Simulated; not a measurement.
## InAs (F-43m): energy less the reference against strain, fitted and tested on a withheld row

The database entry behind the starting cell differs from later determinations by our own check (about 0.4 % short), so it need not match the best structure at ambient conditions.

System: InAs (F-43m), 1 As and 1 In in the cell. From the study “InAs (F-43m) under biaxial strain in the (111) plane”.

Method: DFT LDA, scalar-relativistic, plane waves, PAW; PAW set soft_1. Settings shared by all rows: cutoff 420 eV, 12×12×12 k-mesh, Gaussian occupations. The PAW files were made for PBE; the program adapts parts of them to the functional of the run, but their partial waves stay those of PBE, an approximation that was not tested in this session. Only the zone centre was solved, so an instability at another wavevector cannot show here. The k mesh is shifted off Γ, so the gap on the mesh misses a band edge that lies there. The shift also lowers the symmetry that the program can use, which splits degenerate modes slightly; labels are left out.

Stress is positive in compression; energies are extrapolated to zero smearing, and E0 is that at rest; the edges not held and the atoms are relaxed in each cell; all runs use 12×12×12 k points and Gaussian smearing of 0.015 eV.

The table, with one value held back:

```csv
strain (%),energy less the reference (meV/atom)
-4,36.32
-3,?
-2,8.84
-1,2.19
0,0.00
1,2.03
2,8.05
3,17.81
4,31.06
```

**Question.** Fit the rows given and predict the energy less the reference at strain = -3 %.

**Law.** Counted from rest, the energy starts with the square of the strain, and a cubic term holds the first anharmonic part. In symbols, E = c2 x² + c3 x³, x in %, with energy less the reference in meV/atom.

**Fit.** Least squares on 7 rows gives c2 = 2.1056 and c3 = -0.041311.

```csv
strain (%),computed,fit,computed − fit
-4,36.32,36.334,-0.014
-2,8.84,8.753,0.087
-1,2.19,2.147,0.043
1,2.03,2.064,-0.034
2,8.05,8.092,-0.042
3,17.81,17.835,-0.025
4,31.06,31.046,0.014
```

The cubic term is negative, so stretching costs less than compression of the same size.

**Prediction.** At strain = -3 % the law predicts 20.066 meV/atom. The computed value is 20.15 meV/atom, 0.084 above the prediction. The row lies between fitted rows, so this is an interpolation. The miss is 1.9 times the rms residual of the fit, 0.044.

Measured cost of this study's runs, whether or not they are used above (LDA, InAs, 2 atoms, k-mesh 12×12×12, cutoff 420 eV), all on 4 threads of Arm Neoverse V1, shared host:

| run | runs | wall time |
| --- | --- | --- |
| cell relaxation | 10 | 8.9 to 30 s each |
| DFPT phonons | 9 | 40 to 46 s each |

[Logs are printed without paths, hosts, clocks, repeated set-up lines and the standing remarks that a program may print on its own settings, such as how far it seeks lower states.]

[Hosts, paths, dates, database ids (printed as entryN), source tags and the programs' standing remarks are cut or masked in the printed files.]
